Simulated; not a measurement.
# The energy per atom of Ca2Ru2O7 (Fd-3m)

Aim: the relaxed structure and energy per atom of Ca2Ru2O7 (Fd-3m), a reference for formation energies.

Calculated with an electronic-structure code; plane-wave PAW DFT, r2SCAN; relaxation of a reference phase for chemical potentials; PAW set soft_1.

In doubt: warnings of the run leave room for a lower electronic state, so energies may not be the lowest and differences between runs may mislead.

### Step 1. The structure

It takes space group Fd-3m (No. 227, cubic). The conventional cell has a = 10.238 Å, b = 10.238 Å, c = 10.238 Å, α = 90.00°, β = 90.00°, γ = 90.00°. Nearest to Ca lie 8 O at 2.22 to 2.58 Å. Nearest to Ru lie 6 O at 1.95 Å. Nearest to O lie 2 Ru at 1.95 Å and 2 Ca at 2.58 Å. Nearest to O lie 4 Ca at 2.22 Å. Farther neighbours and most contacts between anions are not listed.

### Step 2. Reference phase

Cell and atoms are relaxed together, until forces and stress fall under their thresholds.

File r2scan/input.yaml:

```yaml
crystal:
  lattice:
    - [0.0, 5.1188599, 5.1188599]
    - [5.1188599, 0.0, 5.1188599]
    - [5.1188599, 5.1188599, 0.0]
  atoms:
    - { symbol: Ca, position: [0.625, 0.125, 0.625] }
    - { symbol: Ca, position: [0.625, 0.625, 0.125] }
    - { symbol: Ca, position: [0.125, 0.625, 0.625] }
    - { symbol: Ca, position: [0.625, 0.625, 0.625] }
    - { symbol: Ru, position: [0.625, 0.125, 0.125], spin: 1.0 }
    - { symbol: Ru, position: [0.125, 0.625, 0.125], spin: 1.0 }
    - { symbol: Ru, position: [0.125, 0.125, 0.625], spin: 1.0 }
    - { symbol: Ru, position: [0.125, 0.125, 0.125], spin: 1.0 }
    - { symbol: O, position: [0.19548023, 0.19548023, 0.80451977] }
    - { symbol: O, position: [0.19548023, 0.80451977, 0.19548023] }
    - { symbol: O, position: [0.44548023, 0.05451977, 0.05451977] }
    - { symbol: O, position: [0.19548023, 0.80451977, 0.80451977] }
    - { symbol: O, position: [0.05451977, 0.44548023, 0.44548023] }
    - { symbol: O, position: [0.80451977, 0.80451977, 0.19548023] }
    - { symbol: O, position: [0.44548023, 0.44548023, 0.05451977] }
    - { symbol: O, position: [0.5, 0.5, 0.5] }
    - { symbol: O, position: [0.05451977, 0.05451977, 0.44548023] }
    - { symbol: O, position: [0.44548023, 0.05451977, 0.44548023] }
    - { symbol: O, position: [0.05451977, 0.44548023, 0.05451977] }
    - { symbol: O, position: [0.75, 0.75, 0.75] }
    - { symbol: O, position: [0.80451977, 0.19548023, 0.80451977] }
    - { symbol: O, position: [0.80451977, 0.19548023, 0.19548023] }
magnetization:
  spin_polarized: true
basis:
  ecutwfc: 500
  xc_grid: 2
hamiltonian:
  xc: r2scan
  pseudopotentials: { kind: paw, paw: { folder: soft_1 } }
kpoints:
  mp_grid: { grid: [7, 7, 7] }
scf:
  occupations: { method: fermi_dirac, width: 0.05 }
  max_iter: 150
output:
  forces: true
  stress: true
relax:
  f_tol: 0.01
  max_steps: 60
  cell: {}
checkpoint:
  write: "../r2scan.run"
  compress: false
  write_wavefunctions: false
  write_every: 100000
```

Command:

```sh
> dft run input.yaml --threads 4 --pin off --max-ram 6594MiB --backend cpu --events-out ev --progress --plain --runs-dir out
```

Numbers of over 12 decimals in the logs are rounded to 6 here.

Output:

```text
[... repeated set-up lines and file paths are left out, and long positions are rounded to six places ...]
Engine: dft, aarch64-unknown-linux-gnu
Pseudopotentials: kind: paw
Pseudopotential: Ca, paw, valence charge 10, recommended cutoff 500 eV (meta_gga), soft_1/Ca.paw
Pseudopotential: Ru, paw, valence charge 16, recommended cutoff 500 eV (meta_gga), soft_1/Ru.paw
Pseudopotential: O, paw, valence charge 6, recommended cutoff 500 eV (meta_gga), soft_1/O.paw
Functional definition: r2SCAN
  parameter k0 = 0.174
  parameter k1 = 0.065
  parameter a1 = 4.9479
  exchange = r2scan_x(k0 = k0, k1 = k1, a1 = a1)
  correlation = r2scan_c
Crystal: 22 atoms, lattice volume = 268.256 Å³
Basis set: ecut = 500 eV, 6855 PW (Γ), exchange–correlation on 108×108×108 points (8 copies of the dense FFT grid, shifted against one another)
Bands: 118, of which v1, the nominal top of the filled ones, is band 94 counted from 1 (93 counted from 0)
Symmetry: 48 space group operations
Space group: Fd-3m (ITA 227), of the structure as read, at distance tolerance 6.4e-5 Å
Magnetic group: BNS 227.128 (UNI 1630), of the structure as read, at distance tolerance 6.4e-5 Å
k-points: 20 of 343
Non-local potential: Ca, projectors of the file, l = 0: 3, l = 1: 2, l = 2: 2
Non-local potential: Ru, projectors of the file, l = 0: 3, l = 1: 2, l = 2: 2, l = 3: 1
Non-local potential: O, projectors of the file, l = 0: 2, l = 1: 2, l = 2: 1
PAW form: soft (Blöchl's): semilocal exchange-correlation on the pseudo side does not see the compensation charge
PAW frozen core: Ca, regenerated for the run's functional (the file was generated under x = pbe(κ = 0.804, μ = 0.219515), c = pbe(β = 0.066725))
PAW frozen core: Ru, regenerated for the run's functional (the file was generated under x = pbe(κ = 0.804, μ = 0.219515), c = pbe(β = 0.066725))
PAW frozen core: O, regenerated for the run's functional (the file was generated under x = pbe(κ = 0.804, μ = 0.219515), c = pbe(β = 0.066725))
PAW one-centre angular grid: Ca, 302 points (default); XC on 160 Gauss nodes
PAW one-centre angular grid: Ru, 590 points (default); XC on 160 Gauss nodes
PAW one-centre angular grid: O, 302 points (default); XC on 160 Gauss nodes
Initial density: superposition of atomic densities (chi_scale 0.1, normalization cell, long waves kept (reshape's long-wave potential 0.22 eV rms))
Starting moments: Σ|m| = 4 μB on 4 of 22 sites
Initial wavefunctions: pseudopotential atomic-orbital guess
Functional: x = r2scan, c = r2scan; τ floored in thin density (d = 2e-4 eV/Å³)
SCF iter   1: F=—  HF=-38824.500360 eV  |F-HF|=—  |Δ(HF+E_count)|=         —  Δρ=5.79e-2 (↑5.79e-2 ↓5.76e-2)  dr2=8.19e1  dr2_τ=7.76e-1  dr2_m=3.91e-1  M=4.972 μB ∫|m|=4.977 μB  β_m=1.00  ethr=3.10e-3  ⟨swp⟩=11.2  Hψ=24091  notcnv=0  defer=7
Mixer restart at iter 1: flushing history
preconditioner: auto → Kerker (q_TF=auto, 2.571 Å⁻¹)  [metal: Δε(μ)=0.002 eV  Ē_g=12.878 eV  σ=0.050 eV  W_gap=0.01  n_scr=64 (ndim 8)  ℏωp=27.4 eV  f_vac=0.000  D(μ)=13.12/eV (n_scr^D=112)]
spin=Collinear: Kerker preconditioning applied to the charge; magnetization (m = ρ↑ − ρ↓) channel mixes plain (no charge-response kernel on spin).
SCF iter   2: F=—  HF=-38825.898077 eV  |F-HF|=—  |Δ(HF+E_count)|=    1.40e0  Δρ=4.10e-2 (↑3.62e-2 ↓4.10e-2)  dr2=4.65e1  dr2_τ=1.03e-1  dr2_m=1.26e-1  M=5.667 μB ∫|m|=5.694 μB  β_m=1.00  ethr=3.10e-3  ⟨swp⟩=2.1  Hψ=9394  notcnv=0  defer=454  κ⁻¹=1.0e0(r=1)
SCF iter   3: F=—  HF=-38819.217783 eV  |F-HF|=—  |Δ(HF+E_count)|=    6.68e0  Δρ=2.10e-2 (↑2.10e-2 ↓1.94e-2)  dr2=1.34e1  dr2_τ=3.44e-2  dr2_m=1.27e-1  M=6.683 μB ∫|m|=6.757 μB  β_m=1.00  ethr=3.10e-3  ⟨swp⟩=4.1  Hψ=10928  notcnv=0  defer=509  κ⁻¹=4.6e-2(r=2)
SCF iter   4: F=—  HF=-38816.673868 eV  |F-HF|=—  |Δ(HF+E_count)|=    2.54e0  Δρ=1.69e-2 (↑1.69e-2 ↓1.64e-2)  dr2=7.11e0  dr2_τ=2.86e-2  dr2_m=4.16e-2  M=7.437 μB ∫|m|=7.500 μB  β_m=0.75  ethr=3.10e-3  ⟨swp⟩=2.4  Hψ=6149  notcnv=0  defer=514  κ⁻¹=2.3e-2(r=3)
SCF iter   5: F=—  HF=-38815.715012 eV  |F-HF|=—  |Δ(HF+E_count)|=   9.59e-1  Δρ=1.64e-2 (↑1.64e-2 ↓1.09e-2)  dr2=2.12e0  dr2_τ=2.10e-2  dr2_m=1.35e-1  M=9.115 μB ∫|m|=9.165 μB  β_m=1.00  ethr=3.10e-3  ⟨swp⟩=3.1  Hψ=9250  notcnv=0  defer=482  κ⁻¹=2.3e-3(r=4)
SCF iter   6: F=—  HF=-38815.803347 eV  |F-HF|=—  |Δ(HF+E_count)|=   8.83e-2  Δρ=8.51e-3 (↑8.51e-3 ↓7.84e-3)  dr2=5.00e-1  dr2_τ=1.46e-2  dr2_m=3.52e-2  M=10.563 μB ∫|m|=10.667 μB  β_m=1.00  ethr=1.13e-3  ⟨swp⟩=2.3  Hψ=9322  notcnv=0  defer=473  κ⁻¹=1.2e-3(r=5)
SCF iter   7: F=—  HF=-38816.176438 eV  |F-HF|=—  |Δ(HF+E_count)|=         —  Δρ=9.88e-3 (↑6.76e-3 ↓9.88e-3)  dr2=2.73e-1  dr2_τ=1.47e-2  dr2_m=7.40e-2  M=11.741 μB ∫|m|=11.870 μB  β_m=1.00  ethr=2.66e-4  ⟨swp⟩=2.8  Hψ=7584  notcnv=0  defer=471
Mixer restart at iter 7: flushing history
SCF iter   8: F=—  HF=-38816.192173 eV  |F-HF|=—  |Δ(HF+E_count)|=         —  Δρ=4.99e-3 (↑4.27e-3 ↓4.99e-3)  dr2=1.85e-1  dr2_τ=2.90e-3  dr2_m=4.08e-3  M=11.863 μB ∫|m|=12.000 μB  β_m=1.00  ethr=1.45e-4  ⟨swp⟩=2.0  Hψ=5606  notcnv=0  defer=492
Mixer restart at iter 8: flushing history
SCF iter   9: F=—  HF=-38816.224589 eV  |F-HF|=—  |Δ(HF+E_count)|=   3.24e-2  Δρ=3.70e-3 (↑3.29e-3 ↓3.70e-3)  dr2=1.47e-1  dr2_τ=1.38e-3  dr2_m=5.44e-4  M=11.878 μB ∫|m|=12.020 μB  β_m=1.00  ethr=9.85e-5  ⟨swp⟩=1.0  Hψ=4722  notcnv=0  defer=492  κ⁻¹=1.0e0(r=1)
SCF iter  10: F=—  HF=-38816.275986 eV  |F-HF|=—  |Δ(HF+E_count)|=   5.14e-2  Δρ=1.52e-3 (↑1.52e-3 ↓1.12e-3)  dr2=5.88e-2  dr2_τ=2.19e-4  dr2_m=1.15e-3  M=11.881 μB ∫|m|=12.029 μB  β_m=1.00  ethr=7.82e-5  ⟨swp⟩=2.0  Hψ=8651  notcnv=0  defer=492  κ⁻¹=2.9e-2(r=2)
SCF iter  11: F=—  HF=-38816.271095 eV  |F-HF|=—  |Δ(HF+E_count)|=   4.89e-3  Δρ=1.23e-3 (↑1.07e-3 ↓1.23e-3)  dr2=2.09e-2  dr2_τ=1.61e-4  dr2_m=1.02e-4  M=11.867 μB ∫|m|=12.006 μB  β_m=1.00  ethr=3.13e-5  ⟨swp⟩=2.4  Hψ=7734  notcnv=0  defer=492  κ⁻¹=1.1e-2(r=3)
SCF iter  12: F=—  HF=-38816.270260 eV  |F-HF|=—  |Δ(HF+E_count)|=   8.34e-4  Δρ=8.00e-4 (↑8.00e-4 ↓7.31e-4)  dr2=4.93e-3  dr2_τ=6.12e-5  dr2_m=3.87e-4  M=11.882 μB ∫|m|=12.021 μB  β_m=1.00  ethr=1.11e-5  ⟨swp⟩=2.4  Hψ=7325  notcnv=0  defer=492  κ⁻¹=7.0e-3(r=4)
SCF iter  13: F=—  HF=-38816.274867 eV  |F-HF|=—  |Δ(HF+E_count)|=   4.61e-3  Δρ=4.28e-4 (↑2.91e-4 ↓4.28e-4)  dr2=1.72e-3  dr2_τ=1.26e-5  dr2_m=4.51e-5  M=11.907 μB ∫|m|=12.051 μB  β_m=1.00  ethr=2.62e-6  ⟨swp⟩=2.0  Hψ=8240  notcnv=0  defer=492  κ⁻¹=1.8e-3(r=5)
[...]
SCF iter  10: F=—  HF=-38816.278073 eV  |F-HF|=—  |Δ(HF+E_count)|=   9.70e-9  Δρ=4.22e-7 (↑3.56e-7 ↓4.22e-7)  dr2=1.29e-9  dr2_τ=2.66e-11  dr2_m=2.47e-11  M=11.891 μB ∫|m|=12.036 μB  β_m=1.00  ethr=1.00e-12  ⟨swp⟩=2.6  Hψ=6902  notcnv=0  defer=5  κ⁻¹=2.1e-5(r=8)
SCF iter  11: F=—  HF=-38816.278073 eV  |F-HF|=—  |Δ(HF+E_count)|=   9.86e-9  Δρ=3.70e-7 (↑2.10e-7 ↓3.70e-7)  dr2=1.06e-9  dr2_τ=1.59e-11  dr2_m=3.82e-11  M=11.891 μB ∫|m|=12.036 μB  β_m=1.00  ethr=1.00e-12  ⟨swp⟩=2.0  Hψ=7410  notcnv=0  defer=5  κ⁻¹=1.4e-5(r=8)
SCF iter  12: F=—  HF=-38816.278073 eV  |F-HF|=—  |Δ(HF+E_count)|=   3.08e-9  Δρ=2.29e-7 (↑1.32e-7 ↓2.29e-7)  dr2=3.30e-10  dr2_τ=6.21e-12  dr2_m=1.64e-11  M=11.891 μB ∫|m|=12.036 μB  β_m=1.00  ethr=1.00e-12  ⟨swp⟩=2.4  Hψ=7535  notcnv=0  defer=5  κ⁻¹=1.2e-5(r=8)
SCF iter  13: F=—  HF=-38816.278073 eV  |F-HF|=—  |Δ(HF+E_count)|=   1.87e-9  Δρ=9.28e-8 (↑6.81e-8 ↓9.28e-8)  dr2=4.33e-11  dr2_τ=1.05e-12  dr2_m=2.95e-12  M=11.891 μB ∫|m|=12.036 μB  β_m=1.00  ethr=1.00e-12  ⟨swp⟩=2.0  Hψ=6581  notcnv=0  defer=5  κ⁻¹=4.5e-6(r=8)
SCF iter  14: F=—  HF=-38816.278073 eV  |F-HF|=—  |Δ(HF+E_count)|=  4.22e-10  Δρ=5.92e-8 (↑2.97e-8 ↓5.92e-8)  dr2=2.11e-11  dr2_τ=4.61e-13  dr2_m=1.70e-12  M=11.891 μB ∫|m|=12.036 μB  β_m=1.00  ethr=1.00e-12  ⟨swp⟩=1.1  Hψ=4722  notcnv=0  defer=5  κ⁻¹=3.2e-6(r=8)
SCF iter  15: F=—  HF=-38816.278073 eV  |F-HF|=—  |Δ(HF+E_count)|=  1.16e-10  Δρ=3.95e-8 (↑1.96e-8 ↓3.95e-8)  dr2=1.37e-11  dr2_τ=2.00e-13  dr2_m=6.48e-13  M=11.891 μB ∫|m|=12.036 μB  β_m=1.00  ethr=1.00e-12  ⟨swp⟩=1.0  Hψ=4720  notcnv=0  defer=5  κ⁻¹=2.2e-6(r=8)
SCF iter  16: F=—  HF=-38816.278073 eV  |F-HF|=—  |Δ(HF+E_count)|=  1.46e-11  Δρ=2.31e-8 (↑1.72e-8 ↓2.31e-8)  dr2=5.16e-12  dr2_τ=8.95e-14  dr2_m=2.17e-13  M=11.891 μB ∫|m|=12.036 μB  β_m=1.00  ethr=1.00e-12  ⟨swp⟩=1.0  Hψ=4720  notcnv=0  defer=5  κ⁻¹=2.1e-5(r=8)
SCF iter  17: F=-38816.278073 eV  HF=-38816.278073 eV  |F-HF|=7.28e-12  |Δ(HF+E_count)|=  7.28e-12  Δρ=4.89e-8 (↑1.94e-8 ↓4.89e-8)  dr2=1.59e-11  dr2_τ=3.48e-13  dr2_m=9.48e-13  M=11.891 μB ∫|m|=12.036 μB  ethr=1.00e-12  ⟨swp⟩=1.6  Hψ=10382  notcnv=0
SCF 4 converged in 17 iterations: F = -38816.278073 eV  dr2 = 1.59e-11
relax step   4: F+E_penalty+E_count = -38816.27807313 eV  Δ(F+E_penalty+E_count) = +7.418e-4 eV  max|allowed force component| = 1.806e-3 eV/Å  Δτ_max = 0.0000 Å  P = -0.004 GPa  Ω = 267.053 Å³  stress off target by 3.50e-3 GPa  SCF on the basis re-selected at this cell (its energy is not comparable with the rows above)  (17 SCF iters)
basis re-selected at this cell: Δ(F+E_penalty+E_count) = +7.418e-4 eV, ΔP = +0.002 GPa vs the last step (what re-selecting the basis moved, of the pressure what is left beyond the Pulay correction that the steps carried, after the strain that the cell walked [...]
WARN: an SCF from antiferromagnetic starting moments (0.00, 0.00, 0.00, 0.00, -2.04, 2.04, -2.04, 2.04, 0.00, 0.00, 0.00, 0.00, 0.00, 0.00, 0.00, 0.00, 0.00, 0.00, 0.00, 0.00, 0.00, 0.00 Bohr magnetons, atom by atom) was not made, by what the run has read of [...]
SCF converged after 17 iterations
Stability not checked: this state was not tested for a lower state beside it, because the mixer in use, unlike msr1, does not test its closes by its own steps (another_mixer; see scf.mixing.algorithm and scf.lower_state_search)
Magnetization: 11.8912 μB (99.9456 up, 88.0544 down)
Absolute magnetization: 12.0355 μB (∫|ρ↑−ρ↓|, with the PAW one-centre terms)
Spin contamination: 0.0521 ħ² per cell (⟨S²⟩ above its minimum at these occupations)
Per-site moments (μB) at R_I (Å): [(0.00734382, 0.912950), (0.00734382, 0.912950), (0.00734382, 0.912950), [... 19 left out ...]
Free energy (F): -38816.278073 eV
Harris-Foulkes:  -38816.278073 eV  (|F-HF|=7.28e-12)
Internal energy: -38816.245382 eV  (E = F + TS)
E sigma→0 (E₀):  -38816.261728 eV
Entropy (-TS):   -0.032691 eV (-1.486 meV/atom)
Fermi energy:    9.053316 eV
--- Per-component energies (eV) ---
  E_band       = -1656.482243
  E_kinetic    = 5214.120907
  E_local      = -15855.376983  (includes V_loc(G=0)·N_el)
  E_nonlocal   = 2717.762371
  E_hartree    = 5615.814994
  E_xc         = -2154.351935
  E_vxc        = -3102.932376  (∫ρ·V_xc dr)
  E_paw        = -19858.007349  (= ΣΔE_a)
  E_vpaw       = -2064.554818  (= ΣTr[D̂ρ^β])
  E_aug_tail   = 0.007239  (compensation charges beyond the density's cutoff)
  E_vtau       = 202.861680  (kinetic-family band-sum trace: ∫τ·v_τ [+ j·A + Jᵃ·Aᵃ] dr)
  E_ewald      = -14493.640978
  E_core_change = -2.573647  (= ΣΔE_core)
  E_smearing   = -0.032691  (= −TS)
  E_closure    = 0.000000  (closes the sum)
  Σ components = -38816.278073   (vs F -38816.278073, Δ=0.00e0)
--- Forces (eV/Å), atoms counted from 1 ---
  atom   1  Ca     0.00000000    -0.00000000     0.00000000
  atom   2  Ca    -0.00000000     0.00000000    -0.00000000
  atom   3  Ca     0.00000000    -0.00000000    -0.00000000
  atom   4  Ca     0.00000000     0.00000000     0.00000000
  atom   5  Ru    -0.00000000     0.00000000    -0.00000000
  atom   6  Ru    -0.00000000     0.00000000     0.00000000
  atom   7  Ru    -0.00000000     0.00000000    -0.00000000
  atom   8  Ru    -0.00000000     0.00000000    -0.00000000
  atom   9  O      0.00000000     0.00000000    -0.00180585
  atom  10  O     -0.00000000    -0.00180585    -0.00000000
  atom  11  O      0.00180585     0.00000000     0.00000000
  atom  12  O      0.00180585     0.00000000     0.00000000
  atom  13  O     -0.00180585    -0.00000000     0.00000000
  atom  14  O      0.00000000     0.00000000     0.00180585
  atom  15  O     -0.00000000    -0.00000000    -0.00180585
  atom  16  O      0.00000000     0.00000000    -0.00000000
  atom  17  O     -0.00000000    -0.00000000     0.00180585
  atom  18  O     -0.00000000    -0.00180585     0.00000000
  atom  19  O      0.00000000     0.00180585     0.00000000
  atom  20  O     -0.00000000    -0.00000000     0.00000000
  atom  21  O      0.00000000     0.00180585    -0.00000000
  atom  22  O     -0.00180585    -0.00000000    -0.00000000
  max |Σ_I F_I| component: 3.32e-18 eV/Å
--- Stress (GPa, compression-positive) ---
       -0.003503      -0.000000      -0.000000
       -0.000000      -0.003503      -0.000000
       -0.000000      -0.000000      -0.003503
  P = ⅓ Tr σ = -0.0035 GPa (-0.035 kbar)
--- Relaxed structure (3 steps of the walk, 3 accepted, 1 SCFs on fresh bases) ---
  F+E_penalty+E_count = -38816.27807313 eV   max|allowed force component| = 1.806e-3 eV/Å   (the final SCF, on the basis selected at the relaxed cell)
  cell:  # Å, volume = 267.0531 Å³
    - [0, 5.111196, 5.111196]
    - [5.111196, 0, 5.111196]
    - [5.111196, 5.111196, 0]
  atoms:
    - { symbol: Ca, position: [0.625, 0.125000, 0.625] }
    - { symbol: Ca, position: [0.625, 0.625, 0.125000] }
    - { symbol: Ca, position: [0.125000, 0.625, 0.625] }
    - { symbol: Ca, position: [0.625, 0.625, 0.625] }
    - { symbol: Ru, position: [0.625, 0.125000, 0.125000] }
    - { symbol: Ru, position: [0.125000, 0.625, 0.125000] }
    - { symbol: Ru, position: [0.125000, 0.125000, 0.625000] }
    - { symbol: Ru, position: [0.125000, 0.125000, 0.125000] }
    - { symbol: O, position: [0.195571, 0.195571, 0.804429] }
    - { symbol: O, position: [0.195571, 0.804429, 0.195571] }
    - { symbol: O, position: [0.445571, 0.054429, 0.054429] }
    - { symbol: O, position: [0.195571, 0.804429, 0.804429] }
    - { symbol: O, position: [0.054429, 0.445571, 0.445571] }
    - { symbol: O, position: [0.804429, 0.804429, 0.195571] }
    - { symbol: O, position: [0.445571, 0.445571, 0.054429] }
    - { symbol: O, position: [0.500000, 0.500000, 0.500000] }
    - { symbol: O, position: [0.054429, 0.054429, 0.445571] }
    - { symbol: O, position: [0.445571, 0.054429, 0.445571] }
    - { symbol: O, position: [0.054429, 0.445571, 0.054429] }
    - { symbol: O, position: [0.750000, 0.750000, 0.750000] }
    - { symbol: O, position: [0.804429, 0.195571, 0.804429] }
    - { symbol: O, position: [0.804429, 0.195571, 0.195571] }
```

The job ended after 4.8 min (4 threads of Arm Neoverse V2, shared host; peak memory 2.1 GiB; 19 min of CPU time).

Step by step:

```
step  energy less that of the first step (eV)  largest force component (eV/Å)  pressure (GPa)  volume (Å³)
   1                                   0.0000                          0.0191           -0.79       268.26
   2                                  -0.0036                          0.0141           -0.02       267.00
   3                                  -0.0037                          0.0018           -0.01       267.05
  4*                                  -0.0029                          0.0018            0.00       267.05
```

Relaxation steps marked * repeat the geometry before them on a plane-wave basis chosen anew for their cell, so energy and pressure can jump there.

Forces are held to the 48 operations that the run works with; a distortion that breaks them can't arise in this run.

```
conventional cell, symmetrised  before   after  change
                         a (Å)  10.238  10.222  -0.1 %
                         b (Å)  10.238  10.222  -0.1 %
                         c (Å)  10.238  10.222  -0.1 %
              volume (Å³/atom)   12.19   12.14  -0.4 %
```

The relaxed structure:

```xyz
22
Lattice="0.0000 5.1112 5.1112 5.1112 0.0000 5.1112 5.1112 5.1112 0.0000" Properties=species:S:1:pos:R:3 pbc="T T T"
Ca    3.8334    6.3890    3.8334
Ca    3.8334    3.8334    6.3890
Ca    6.3890    3.8334    3.8334
Ca    6.3890    6.3890    6.3890
Ru    1.2778    3.8334    3.8334
Ru    3.8334    1.2778    3.8334
Ru    3.8334    3.8334    1.2778
Ru    1.2778    1.2778    1.2778
O     5.1112    5.1112    1.9992
O     5.1112    1.9992    5.1112
O     0.5564    2.5556    2.5556
O     8.2232    5.1112    5.1112
O     4.5548    2.5556    2.5556
O     5.1112    5.1112    8.2232
O     2.5556    2.5556    4.5548
O     5.1112    5.1112    5.1112
O     2.5556    2.5556    0.5564
O     2.5556    4.5548    2.5556
O     2.5556    0.5564    2.5556
O     7.6668    7.6668    7.6668
O     5.1112    8.2232    5.1112
O     1.9992    5.1112    5.1112
```

Numbers from this step:

```yaml
total_moment: 11.89 μB
integral_of_the_absolute_spin_density: 12.04 μB
spin_contamination: 0.05208
energy_per_atom_on_the_program_s_zero: -1764.3755 eV
```

Site moment by atom:

```
atom  site moment (μB)
 Ca1              0.01
 Ca2              0.01
 Ca3              0.01
 Ca4              0.01
 Ru5              1.55
 Ru6              1.55
 Ru7              1.55
 Ru8              1.55
  O9              0.26
 O10              0.26
 O11              0.26
 O12              0.26
 O13              0.26
 O14              0.26
 O15              0.26
 O16              0.09
 O17              0.26
 O18              0.26
 O19              0.26
 O20              0.09
 O21              0.26
 O22              0.26
```

### Step 3. Outcome

* formation energy from Ca (fcc), Ru (hcp) and O (O2 molecule): -1.943 eV/atom
* volume per atom, start and end: 12.19 and 12.14 Å³
* cell vectors at the end, lengths: 7.228, 7.228, 7.228 Å
* total moment per atom: 0.54 μB

**Reading.** The cell shrank by 0.4 % in volume. The energy per atom is on the program's own zero and has a meaning only in differences between runs alike. One magnetic start was tried, so a lower magnetic order may exist.

[Logs are printed without paths, hosts, clocks, repeated set-up lines and the standing remarks that a program may print on its own settings, such as how far it seeks lower states.]

[Elemental Th, Pa, Ac and Ra were run at their measured lattice, without relaxation.]

[Hosts, paths, dates, database ids (printed as entryN), source tags and the programs' standing remarks are cut or masked in the printed files.]
